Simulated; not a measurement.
## VO2F (Cc): F_O (site 1), q = +1

One charge state (+1) of a antisite in VO2F (Cc), run in a cell of 64 host atoms with 1 O taken out and 1 F put in.

Program: an electronic-structure code. Level of theory: plane-wave PAW DFT, PBEsol; relaxation and single points of a defect supercell at fixed charge in a uniform background. Results are calculated unless marked as measured.

## 1. Set-up

The cell holds 64 atoms: 16 V, 31 O and 17 F. Its edges and angles: a = 10.492 Å, b = 10.492 Å, c = 10.358 Å, α = 119.4°, β = 119.4°, γ = 58.5°. It derives from VO2F (space group Cc). Nearest the centre at fractional (0.516, 0.495, 0.529): F30 at 0.00 Å, V42 at 1.69 Å, V17 at 1.85 Å, F32 at 2.58 Å, O45 at 2.59 Å, O36 at 2.60 Å, O44 at 2.60 Å, O19 at 2.63 Å. The cell carries charge +1.

Known beforehand: the electronic dielectric constant, principal values (4.32, 4.78, 6.43), and the static one, principal values (7.47, 17.42, 45.45), from a response run on this crystal (DFPT, PBEsol) at that run's own cell.

The cell's shortest repeat is 10.3 Å.

## 2. Geometry, PBEsol

Each atom starts 0.05 Å or so off its site in a random direction. Forces are taken at one point at (¼, ¼, ¼). The cell holds 1 electron fewer than the neutral one, with a uniform background that keeps it neutral on the whole.

qp1.relax/input.yaml reads:

```yaml
crystal:
  lattice:
    - [9.1549039, -5.12504429, -0.00491974]
    - [9.1549039, 5.12504429, -0.00491974]
    - [-5.82112496, 0.0, 8.56778155]
  atoms:
    - { symbol: V, position: [0.38322631, 0.11783034, 0.39806361] }
    - { symbol: V, position: [0.11783034, 0.38322631, 0.14806361] }
    - { symbol: O, position: [0.24473451, 0.04972783, 0.30481959] }
    - { symbol: O, position: [-0.00486438, 0.51556765, 0.27941629] }
    - { symbol: O, position: [0.04972783, 0.24473451, 0.05481959] }
    - { symbol: O, position: [0.51556765, -0.00486438, 0.02941629] }
    - { symbol: F, position: [0.27176588, 0.30079637, 0.33587651] }
    - { symbol: F, position: [0.30079637, 0.27176588, 0.08587651] }
    - { symbol: V, position: [0.38322631, 0.11783034, 0.89806361] }
    - { symbol: V, position: [0.11783034, 0.38322631, 0.64806361] }
    - { symbol: O, position: [0.24473451, 0.04972783, 0.80481959] }
    - { symbol: O, position: [-0.00486438, 0.51556765, 0.77941629] }
    - { symbol: O, position: [0.04972783, 0.24473451, 0.55481959] }
    - { symbol: O, position: [0.51556765, -0.00486438, 0.52941629] }
    - { symbol: F, position: [0.27176588, 0.30079637, 0.83587651] }
    - { symbol: F, position: [0.30079637, 0.27176588, 0.58587651] }
    - { symbol: V, position: [0.38322631, 0.61783034, 0.39806361] }
    - { symbol: V, position: [0.11783034, 0.88322631, 0.14806361] }
    - { symbol: O, position: [0.24473451, 0.54972783, 0.30481959] }
    - { symbol: O, position: [-0.00486438, 1.01556765, 0.27941629] }
    - { symbol: O, position: [0.04972783, 0.74473451, 0.05481959] }
    - { symbol: O, position: [0.51556765, 0.49513562, 0.02941629] }
    - { symbol: F, position: [0.27176588, 0.80079637, 0.33587651] }
    - { symbol: F, position: [0.30079637, 0.77176588, 0.08587651] }
    - { symbol: V, position: [0.38322631, 0.61783034, 0.89806361] }
    - { symbol: V, position: [0.11783034, 0.88322631, 0.64806361] }
    - { symbol: O, position: [0.24473451, 0.54972783, 0.80481959] }
    - { symbol: O, position: [-0.00486438, 1.01556765, 0.77941629] }
    - { symbol: O, position: [0.04972783, 0.74473451, 0.55481959] }
    - { symbol: F, position: [0.51556765, 0.49513562, 0.52941629] }
    - { symbol: F, position: [0.27176588, 0.80079637, 0.83587651] }
    - { symbol: F, position: [0.30079637, 0.77176588, 0.58587651] }
    - { symbol: V, position: [0.88322631, 0.11783034, 0.39806361] }
    - { symbol: V, position: [0.61783034, 0.38322631, 0.14806361] }
    - { symbol: O, position: [0.74473451, 0.04972783, 0.30481959] }
    - { symbol: O, position: [0.49513562, 0.51556765, 0.27941629] }
    - { symbol: O, position: [0.54972783, 0.24473451, 0.05481959] }
    - { symbol: O, position: [1.01556765, -0.00486438, 0.02941629] }
    - { symbol: F, position: [0.77176588, 0.30079637, 0.33587651] }
    - { symbol: F, position: [0.80079637, 0.27176588, 0.08587651] }
    - { symbol: V, position: [0.88322631, 0.11783034, 0.89806361] }
    - { symbol: V, position: [0.61783034, 0.38322631, 0.64806361] }
    - { symbol: O, position: [0.74473451, 0.04972783, 0.80481959] }
    - { symbol: O, position: [0.49513562, 0.51556765, 0.77941629] }
    - { symbol: O, position: [0.54972783, 0.24473451, 0.55481959] }
    - { symbol: O, position: [1.01556765, -0.00486438, 0.52941629] }
    - { symbol: F, position: [0.77176588, 0.30079637, 0.83587651] }
    - { symbol: F, position: [0.80079637, 0.27176588, 0.58587651] }
    - { symbol: V, position: [0.88322631, 0.61783034, 0.39806361] }
    - { symbol: V, position: [0.61783034, 0.88322631, 0.14806361] }
    - { symbol: O, position: [0.74473451, 0.54972783, 0.30481959] }
    - { symbol: O, position: [0.49513562, 1.01556765, 0.27941629] }
    - { symbol: O, position: [0.54972783, 0.74473451, 0.05481959] }
    - { symbol: O, position: [1.01556765, 0.49513562, 0.02941629] }
    - { symbol: F, position: [0.77176588, 0.80079637, 0.33587651] }
    - { symbol: F, position: [0.80079637, 0.77176588, 0.08587651] }
    - { symbol: V, position: [0.88322631, 0.61783034, 0.89806361] }
    - { symbol: V, position: [0.61783034, 0.88322631, 0.64806361] }
    - { symbol: O, position: [0.74473451, 0.54972783, 0.80481959] }
    - { symbol: O, position: [0.49513562, 1.01556765, 0.77941629] }
    - { symbol: O, position: [0.54972783, 0.74473451, 0.55481959] }
    - { symbol: O, position: [1.01556765, 0.49513562, 0.52941629] }
    - { symbol: F, position: [0.77176588, 0.80079637, 0.83587651] }
    - { symbol: F, position: [0.80079637, 0.77176588, 0.58587651] }
  host:
    repeats: [2, 2, 2]
    atoms:
      - { symbol: V, position: [0.76645262, 0.23566067, 0.79612723] }
      - { symbol: V, position: [0.23566067, 0.76645262, 0.29612723] }
      # ... 6 more atoms of the perfect host
total_charge: 1
basis:
  ecutwfc: 420
  xc_grid: 2
hamiltonian:
  xc: pbesol
kpoints:
  mp_grid: { grid: [1, 1, 1], shift: [0.25, 0.25, 0.25] }
scf:
  occupations: { method: fixed }
  max_iter: 80
output:
  forces: true
  charged_corrections:
    epsilon: [[5.36, 0.0, -1.05], [0.0, 4.78, 0.0], [-1.05, 0.0, 5.39]]
    static_epsilon: [[25.77, 0.0, -18.98], [0.0, 17.42, 0.0], [-18.98, 0.0, 27.15]]
    defect_position: [0.515568, 0.495136, 0.529416]
relax:
  f_tol: 0.02
  max_steps: 80
  random_displacement: { amplitude: 0.05, seed: 85 }
checkpoint:
  write: "../qp1.relax.run"
  compress: false
  write_wavefunctions: true
  write_every: 100000
```

Launch:

```console
$ dft run input.yaml --threads 4 --pin off --max-ram 7536MiB --backend cpu --events-out ev --progress --plain --runs-dir out
```

Numbers of over 12 decimals in the logs are rounded to 6 here.

The log of the run:

```text
[... repeated set-up lines and file paths are left out, and long positions are rounded to six places ...]
Engine: dft, aarch64-unknown-linux-gnu
Pseudopotentials: kind: paw
Pseudopotential: V, paw, valence charge 13, recommended cutoff 420 eV (normal), V.paw
Pseudopotential: O, paw, valence charge 6, recommended cutoff 420 eV (normal), O.paw
Pseudopotential: F, paw, valence charge 7, recommended cutoff 420 eV (normal), F.paw
Functional definition: PBEsol
  exchange = pbesol_x
  correlation = pbesol_c
Crystal: 64 atoms, lattice volume = 803.695 Å³
Basis set: ecut = 420 eV, 15709 PW (Γ), exchange–correlation on 144×144×144 points (8 copies of the dense FFT grid, shifted against one another)
Bands: 320, of which v1, the nominal top of the filled ones, is band 256 counted from 1 (255 counted from 0)
Symmetry: 1 space group operations
k-points: 1
Non-local potential: V, projectors of the file, l = 0: 3, l = 1: 2, l = 2: 3, l = 3: 1
Non-local potential: O, projectors of the file, l = 0: 2, l = 1: 2, l = 2: 1
Non-local potential: F, projectors of the file, l = 0: 2, l = 1: 2, l = 2: 1
PAW form: soft (Blöchl's): semilocal exchange-correlation on the pseudo side does not see the compensation charge
PAW frozen core: V, regenerated for the run's functional, and the local potential with it (the file was generated under x = pbe(κ = 0.804, μ = 0.219515), c = pbe(β = 0.066725))
PAW frozen core: O, regenerated for the run's functional, and the local potential with it (the file was generated under x = pbe(κ = 0.804, μ = 0.219515), c = pbe(β = 0.066725))
PAW frozen core: F, regenerated for the run's functional, and the local potential with it (the file was generated under x = pbe(κ = 0.804, μ = 0.219515), c = pbe(β = 0.066725))
PAW one-centre angular grid: V, 590 points (default); XC on 64 Gauss nodes
PAW one-centre angular grid: O, 110 points (default); XC on 64 Gauss nodes
PAW one-centre angular grid: F, 110 points (default); XC on 64 Gauss nodes
Initial density: superposition of atomic densities (neutral atoms scaled as one to the charged cell's electrons: chi_scale 0, normalization atom), corrected by the library's trained network
Initial wavefunctions: pseudopotential atomic-orbital guess
Functional: x = pbesol(κ = 0.804, μ = 0.123457), c = pbesol(β = 0.046)
SCF iter   1: F=—  HF=-77194.272660 eV  |F-HF|=—  |Δ(HF+E_count)|=         —  Δρ=2.39e-2  dr2=4.87e0  ethr=1.77e-3  ⟨swp⟩=3.0  Hψ=916  notcnv=0  defer=59
preconditioner: auto → Resta (q_TF=auto, 2.531 Å⁻¹)  ε∞=7.3  [insulator: Δε(μ)=1.157 eV  Ē_g=10.220 eV  n_scr=210 (ndim 8)  ℏωp=25.7 eV  f_vac=0.195  ε∞_Penn≈7.3]
SCF iter   2: F=—  HF=-77194.471815 eV  |F-HF|=—  |Δ(HF+E_count)|=   1.99e-1  Δρ=2.87e-2  dr2=6.63e0  ethr=9.51e-4  ⟨swp⟩=3.0  Hψ=576  notcnv=0  defer=58
SCF iter   3: F=—  HF=-77193.677541 eV  |F-HF|=—  |Δ(HF+E_count)|=   7.94e-1  Δρ=6.27e-3  dr2=2.76e-1  ethr=9.51e-4  ⟨swp⟩=2.0  Hψ=408  notcnv=0  defer=60
SCF iter   4: F=—  HF=-77193.647879 eV  |F-HF|=—  |Δ(HF+E_count)|=   2.97e-2  Δρ=3.23e-3  dr2=1.08e-1  ethr=5.40e-5  ⟨swp⟩=3.0  Hψ=497  notcnv=0  defer=62
SCF iter   5: F=—  HF=-77193.637252 eV  |F-HF|=—  |Δ(HF+E_count)|=   1.06e-2  Δρ=1.36e-3  dr2=2.22e-2  ethr=2.10e-5  ⟨swp⟩=2.0  Hψ=344  notcnv=0  defer=62
SCF iter   6: F=—  HF=-77193.635181 eV  |F-HF|=—  |Δ(HF+E_count)|=   2.07e-3  Δρ=7.62e-4  dr2=6.55e-3  ethr=4.34e-6  ⟨swp⟩=2.0  Hψ=410  notcnv=0  defer=62
SCF iter   7: F=—  HF=-77193.634288 eV  |F-HF|=—  |Δ(HF+E_count)|=   8.92e-4  Δρ=3.71e-4  dr2=1.95e-3  ethr=1.28e-6  ⟨swp⟩=2.0  Hψ=377  notcnv=0  defer=61
SCF iter   8: F=—  HF=-77193.634174 eV  |F-HF|=—  |Δ(HF+E_count)|=   1.15e-4  Δρ=3.06e-4  dr2=1.02e-3  ethr=3.80e-7  ⟨swp⟩=2.0  Hψ=475  notcnv=0  defer=62
SCF iter   9: F=—  HF=-77193.634121 eV  |F-HF|=—  |Δ(HF+E_count)|=   5.27e-5  Δρ=1.73e-4  dr2=2.78e-4  ethr=2.00e-7  ⟨swp⟩=2.0  Hψ=412  notcnv=0  defer=61
SCF iter  10: F=—  HF=-77193.634141 eV  |F-HF|=—  |Δ(HF+E_count)|=   2.01e-5  Δρ=6.04e-5  dr2=4.69e-5  ethr=5.42e-8  ⟨swp⟩=2.0  Hψ=407  notcnv=0  defer=61
SCF iter  11: F=—  HF=-77193.634154 eV  |F-HF|=—  |Δ(HF+E_count)|=   1.25e-5  Δρ=6.38e-5  dr2=4.13e-5  ethr=9.16e-9  ⟨swp⟩=2.0  Hψ=412  notcnv=0  defer=61
SCF iter  12: F=-77193.634157 eV  HF=-77193.634153 eV  |F-HF|=4.11e-6  |Δ(HF+E_count)|=   4.83e-7  Δρ=2.56e-5  dr2=6.64e-6  ethr=1.95e-9  ⟨swp⟩=2.0  Hψ=828  notcnv=0
SCF 1 converged in 12 iterations: F = -77193.634157 eV  dr2 = 6.64e-6
  greatest PAW one-centre occupation: 1.000 electrons in one spin orbital (limit 2), on the V atom at site 56 (counted from 0), in its partial waves of l = 0
relax step   1: F+E_penalty+E_count = -77193.63415729 eV  Δ(F+E_penalty+E_count) = +0.000e0 eV  max|allowed force component| = 4.625e0 eV/Å  Δτ_max = 0.0000 Å  (12 SCF iters, dr2 threshold 1.00e-5 eV, accepted)
[... the SCF cycles and remarks between the steps are left out from here to the last step ...]
relax step   2: F+E_penalty+E_count = -77195.17395159 eV  Δ(F+E_penalty+E_count) = -1.540e0 eV  max|allowed force component| = 2.271e0 eV/Å  Δτ_max = 0.0594 Å  (9 SCF iters, dr2 threshold 1.00e-4 eV, accepted)
relax step   3: F+E_penalty+E_count = -77194.81275332 eV  Δ(F+E_penalty+E_count) = +3.612e-1 eV  max|allowed force component| = 1.766e0 eV/Å  Δτ_max = 0.2000 Å  (11 SCF iters, dr2 threshold 1.00e-4 eV, rejected (line search))
relax step   4: F+E_penalty+E_count = -77195.77479022 eV  Δ(F+E_penalty+E_count) = -6.008e-1 eV  max|allowed force component| = 3.286e-1 eV/Å  Δτ_max = 0.0790 Å  (17 SCF iters, accepted)
relax step   5: F+E_penalty+E_count = -77195.73630744 eV  Δ(F+E_penalty+E_count) = +3.848e-2 eV  max|allowed force component| = 2.362e-1 eV/Å  Δτ_max = 0.1000 Å  (11 SCF iters, dr2 threshold 6.75e-6 eV, rejected (line search))
relax step   6: F+E_penalty+E_count = -77195.81713047 eV  Δ(F+E_penalty+E_count) = -4.234e-2 eV  max|allowed force component| = 1.013e-1 eV/Å  Δτ_max = 0.0500 Å  (16 SCF iters, accepted)
relax step   7: F+E_penalty+E_count = -77195.81985944 eV  Δ(F+E_penalty+E_count) = -2.729e-3 eV  max|allowed force component| = 9.359e-2 eV/Å  Δτ_max = 0.0219 Å  (11 SCF iters, dr2 threshold 6.41e-7 eV, accepted)
relax step   8: F+E_penalty+E_count = -77195.82204679 eV  Δ(F+E_penalty+E_count) = -2.187e-3 eV  max|allowed force component| = 2.311e-2 eV/Å  Δτ_max = 0.0085 Å  (8 SCF iters, dr2 threshold 8.31e-7 eV, accepted)
SCF iter   1: F=—  HF=-77195.826667 eV  |F-HF|=—  |Δ(HF+E_count)|=         —  Δρ=1.86e-3  dr2=1.42e-2  ethr=8.82e-5  ⟨swp⟩=5.0  Hψ=584  notcnv=0  defer=62
SCF iter   2: F=—  HF=-77195.823700 eV  |F-HF|=—  |Δ(HF+E_count)|=   2.97e-3  Δρ=1.00e-3  dr2=5.19e-3  ethr=2.77e-6  ⟨swp⟩=2.0  Hψ=470  notcnv=0  defer=62
SCF iter   3: F=—  HF=-77195.823297 eV  |F-HF|=—  |Δ(HF+E_count)|=   4.03e-4  Δρ=8.56e-4  dr2=6.67e-3  ethr=1.01e-6  ⟨swp⟩=2.0  Hψ=481  notcnv=0  defer=62
SCF iter   4: F=—  HF=-77195.822511 eV  |F-HF|=—  |Δ(HF+E_count)|=   7.86e-4  Δρ=2.19e-4  dr2=4.20e-4  ethr=1.01e-6  ⟨swp⟩=2.0  Hψ=404  notcnv=0  defer=62
SCF iter   5: F=—  HF=-77195.822503 eV  |F-HF|=—  |Δ(HF+E_count)|=   7.53e-6  Δρ=1.06e-4  dr2=7.58e-5  ethr=8.21e-8  ⟨swp⟩=2.0  Hψ=404  notcnv=0  defer=59
SCF iter   6: F=—  HF=-77195.822314 eV  |F-HF|=—  |Δ(HF+E_count)|=   1.89e-4  Δρ=8.99e-5  dr2=7.98e-5  ethr=1.48e-8  ⟨swp⟩=2.0  Hψ=405  notcnv=0  defer=59
SCF iter   7: F=—  HF=-77195.822308 eV  |F-HF|=—  |Δ(HF+E_count)|=   6.15e-6  Δρ=3.26e-5  dr2=1.07e-5  ethr=1.48e-8  ⟨swp⟩=2.0  Hψ=405  notcnv=0  defer=59
SCF iter   8: F=—  HF=-77195.822308 eV  |F-HF|=—  |Δ(HF+E_count)|=   2.42e-7  Δρ=1.30e-5  dr2=1.83e-6  ethr=2.08e-9  ⟨swp⟩=2.0  Hψ=405  notcnv=0  defer=59
SCF iter   9: F=—  HF=-77195.822310 eV  |F-HF|=—  |Δ(HF+E_count)|=   1.29e-6  Δρ=1.35e-5  dr2=1.73e-6  ethr=3.57e-10  ⟨swp⟩=2.0  Hψ=442  notcnv=0  defer=59
SCF iter  10: F=—  HF=-77195.822310 eV  |F-HF|=—  |Δ(HF+E_count)|=   2.18e-8  Δρ=9.06e-6  dr2=8.10e-7  ethr=3.39e-10  ⟨swp⟩=2.0  Hψ=405  notcnv=0  defer=59
SCF iter  11: F=—  HF=-77195.822310 eV  |F-HF|=—  |Δ(HF+E_count)|=   1.18e-7  Δρ=3.62e-6  dr2=1.39e-7  ethr=1.58e-10  ⟨swp⟩=2.0  Hψ=383  notcnv=0  defer=59
SCF iter  12: F=-77195.822310 eV  HF=-77195.822310 eV  |F-HF|=2.79e-8  |Δ(HF+E_count)|=   6.55e-8  Δρ=1.59e-6  dr2=2.77e-8  ethr=1.95e-11  ⟨swp⟩=4.0  Hψ=831  notcnv=0
SCF 9 converged in 12 iterations: F = -77195.822310 eV  dr2 = 2.77e-8
relax step   9: F+E_penalty+E_count = -77195.82230996 eV  Δ(F+E_penalty+E_count) = -2.632e-4 eV  max|allowed force component| = 1.782e-2 eV/Å  Δτ_max = 0.0211 Å  (12 SCF iters, accepted)
NSCF: frozen V_eff on 1 k-points
the band table was solved once a step of the walk had ended and its energy, with any forces and stress, was formed, with the checks that follow a solve (1198 applications of the Hamiltonian). They found nothing against the state; [...]
SCF converged after 12 iterations
Free energy (F): -77195.822310 eV
Harris-Foulkes:  -77195.822310 eV  (|F-HF|=2.79e-8)
Internal energy: -77195.822310 eV  (E = F + TS)
E sigma→0 (E₀):  -77195.822310 eV
Fermi energy:    3.517420 eV
--- Per-component energies (eV) ---
  E_band       = -6432.456270
  E_kinetic    = 14224.706354
  E_local      = -50647.276160  (includes V_loc(G=0)·N_el)
  E_nonlocal   = 1945.114223
  E_hartree    = 20259.613387
  E_xc         = -5623.467602
  E_vxc        = -7200.784537  (∫ρ·V_xc dr)
  E_paw        = -25326.488271  (= ΣΔE_a)
  E_vpaw       = -5273.557114  (= ΣTr[D̂ρ^β])
  E_aug_tail   = 0.113430  (compensation charges beyond the density's cutoff)
  E_ewald      = -32032.347987
  E_core_change = 4.210316  (= ΣΔE_core)
  E_smearing   = -0.000000  (= −TS)
  E_closure    = -0.000000  (closes the sum)
  E_deformation_potential = 13.112178  (in the stress; not in F)
  Σ components = -77195.822310   (vs F -77195.822310, Δ=0.00e0)
--- Forces (eV/Å), atoms counted from 1 ---
  atom   1  V      0.00767179     0.00234766     0.00592248
  atom   2  V      0.00270169    -0.00193476     0.00709689
  [... 14 atoms left out ...]
  atom  17  V     -0.00079512    -0.01321866     0.01043777
  [... 1 atom left out ...]
  atom  19  O     -0.00537448    -0.00246320     0.00561802
  [... 10 atoms left out ...]
  atom  30  F     -0.00263949     0.00300321     0.00041169
  [... 1 atom left out ...]
  atom  32  F     -0.00043639    -0.00217614    -0.01518539
  [... 3 atoms left out ...]
  atom  36  O      0.00390853     0.00882826     0.00863818
  [... 5 atoms left out ...]
  atom  42  V      0.00597647     0.01071029     0.00357273
  [... 1 atom left out ...]
  atom  44  O      0.00781026    -0.00491800    -0.00508591
  atom  45  O     -0.00019008     0.00638522    -0.00559466
  [... 2 atoms left out ...]
  atom  48  F     -0.00354129    -0.00705741    -0.00222334
  [... 12 atoms left out ...]
  atom  61  O     -0.00336472    -0.00056505     0.00499975
  [... 3 atoms left out ...]
  max |Σ_I F_I| component: 9.09e-5 eV/Å
--- Charged-cell corrections in eV (Makov–Payne, q = +1.000 e, ε = [[25.770, 0.000, -18.980], [0.000, 17.420, 0.000], [-18.980, 0.000, 27.150]]) ---
  F (periodic)     = -77195.822310  (uncorrected; the corrections below are reported, never added to it)
  E_corr1          = +0.114289  (monopole, q²α_M/2ε̄L, of the cell on which ε is isotropic)
  F Makov-Payne    = -77195.708021  (F + E_corr1; no measured alignment; for a localised charge, not one spread in a band: unchecked)
  no potential alignment in this run, which stands beside a crystal: run the host's input off dft write-host-input, and read the two finished runs by dft place-levels (neither reads a slab, a wire or a sheet, whose cell leaves a vacuum)
--- Band table (eV) ---
  k-point 0: bands = ["-61.0138", "-60.6828", "-60.6211", "-60.5169", [... 312 left out ...] "8.7752", "9.0260", "9.0875", "9.3391"]
--- Relaxed structure (9 steps of the walk, 7 accepted, 0 SCFs on fresh bases) ---
  F+E_penalty+E_count = -77195.82230996 eV   max|allowed force component| = 1.782e-2 eV/Å
  atoms:
    - { symbol: V, position: [0.378483, 0.116222, 0.394115] }
    - { symbol: V, position: [0.115497, 0.382627, 0.145770] }
    [... 14 atoms left out ...]
    - { symbol: V, position: [0.381696, 0.626415, 0.395781] }
    [... 1 atom left out ...]
    - { symbol: O, position: [0.251537, 0.548902, 0.305681] }
    [... 10 atoms left out ...]
    - { symbol: F, position: [0.524820, 0.490521, 0.524996] }
    [... 1 atom left out ...]
    - { symbol: F, position: [0.304687, 0.764163, 0.586884] }
    [... 3 atoms left out ...]
    - { symbol: O, position: [0.494120, 0.526848, 0.279159] }
    [... 5 atoms left out ...]
    - { symbol: V, position: [0.626538, 0.380042, 0.667129] }
    [... 1 atom left out ...]
    - { symbol: O, position: [0.494968, 0.519911, 0.775294] }
    - { symbol: O, position: [0.552793, 0.247842, 0.564351] }
    [... 2 atoms left out ...]
    - { symbol: F, position: [0.796882, 0.274226, 0.588091] }
    [... 12 atoms left out ...]
    - { symbol: O, position: [0.547327, 0.747350, 0.558709] }
    [... 3 atoms left out ...]
```

It took 2.8 min on 4 threads of Arm Neoverse V1, shared host; peak memory 1.7 GiB; 11 min of CPU time.

Step by step:

| step | energy less that of the first step (eV) | largest force component (eV/Å) |
| --- | --- | --- |
| 1 | 0.0000 | 4.6254 |
| 2 | -1.5398 | 2.2707 |
| 3 | -1.1786 | 1.7665 |
| 4 | -2.1406 | 0.3286 |
| 5 | -2.1022 | 0.2362 |
| 6 | -2.1830 | 0.1013 |
| 7 | -2.1857 | 0.0936 |
| 8 | -2.1879 | 0.0231 |
| 9 | -2.1882 | 0.0178 |

Relaxation steps 3, 5 were tried and not accepted.

The atoms that moved most (Å, from the sites as typed, ahead of the random displacement, the mean shift of all atoms taken out):

| atom | dx | dy | dz | length |
| --- | --- | --- | --- | --- |
| V42 | -0.062 | -0.066 | 0.160 | 0.184 |
| O36 | 0.094 | 0.058 | -0.005 | 0.110 |
| F30 | 0.066 | -0.076 | -0.041 | 0.109 |
| O38 | -0.022 | -0.055 | -0.073 | 0.094 |
| V17 | 0.076 | 0.047 | -0.023 | 0.092 |
| O45 | -0.001 | -0.004 | 0.079 | 0.079 |
| F32 | -0.042 | -0.063 | 0.006 | 0.076 |
| F24 | -0.053 | -0.050 | 0.010 | 0.074 |

The largest force component ends at 0.0178 eV/Å, within the tolerance of 0.02 eV/Å. The energy fell by 2.19 eV, counted from the randomly displaced start.

Neighbours of F30 at the end:

| atom | distance (Å) |
| --- | --- |
| V42 | 1.868 |
| V17 | 1.934 |
| F48 | 2.565 |
| F32 | 2.589 |
| O36 | 2.599 |
| O44 | 2.613 |
| O45 | 2.618 |
| O19 | 2.625 |
| O61 | 2.664 |
| O59 | 2.684 |

(Continued in part 2 of 2.)

[Logs are printed without paths, hosts, clocks, repeated set-up lines and the standing remarks that a program may print on its own settings, such as how far it seeks lower states.]

[Hosts, paths, dates, database ids (printed as entryN), source tags and the programs' standing remarks are cut or masked in the printed files.]

[A defect's name tells the site on which it was built; relaxed atoms can leave that site.]

[For some hosts the program warned that the k-mesh of the response run may be too coarse for force constants and the static dielectric constant; such warnings are not shown here.]
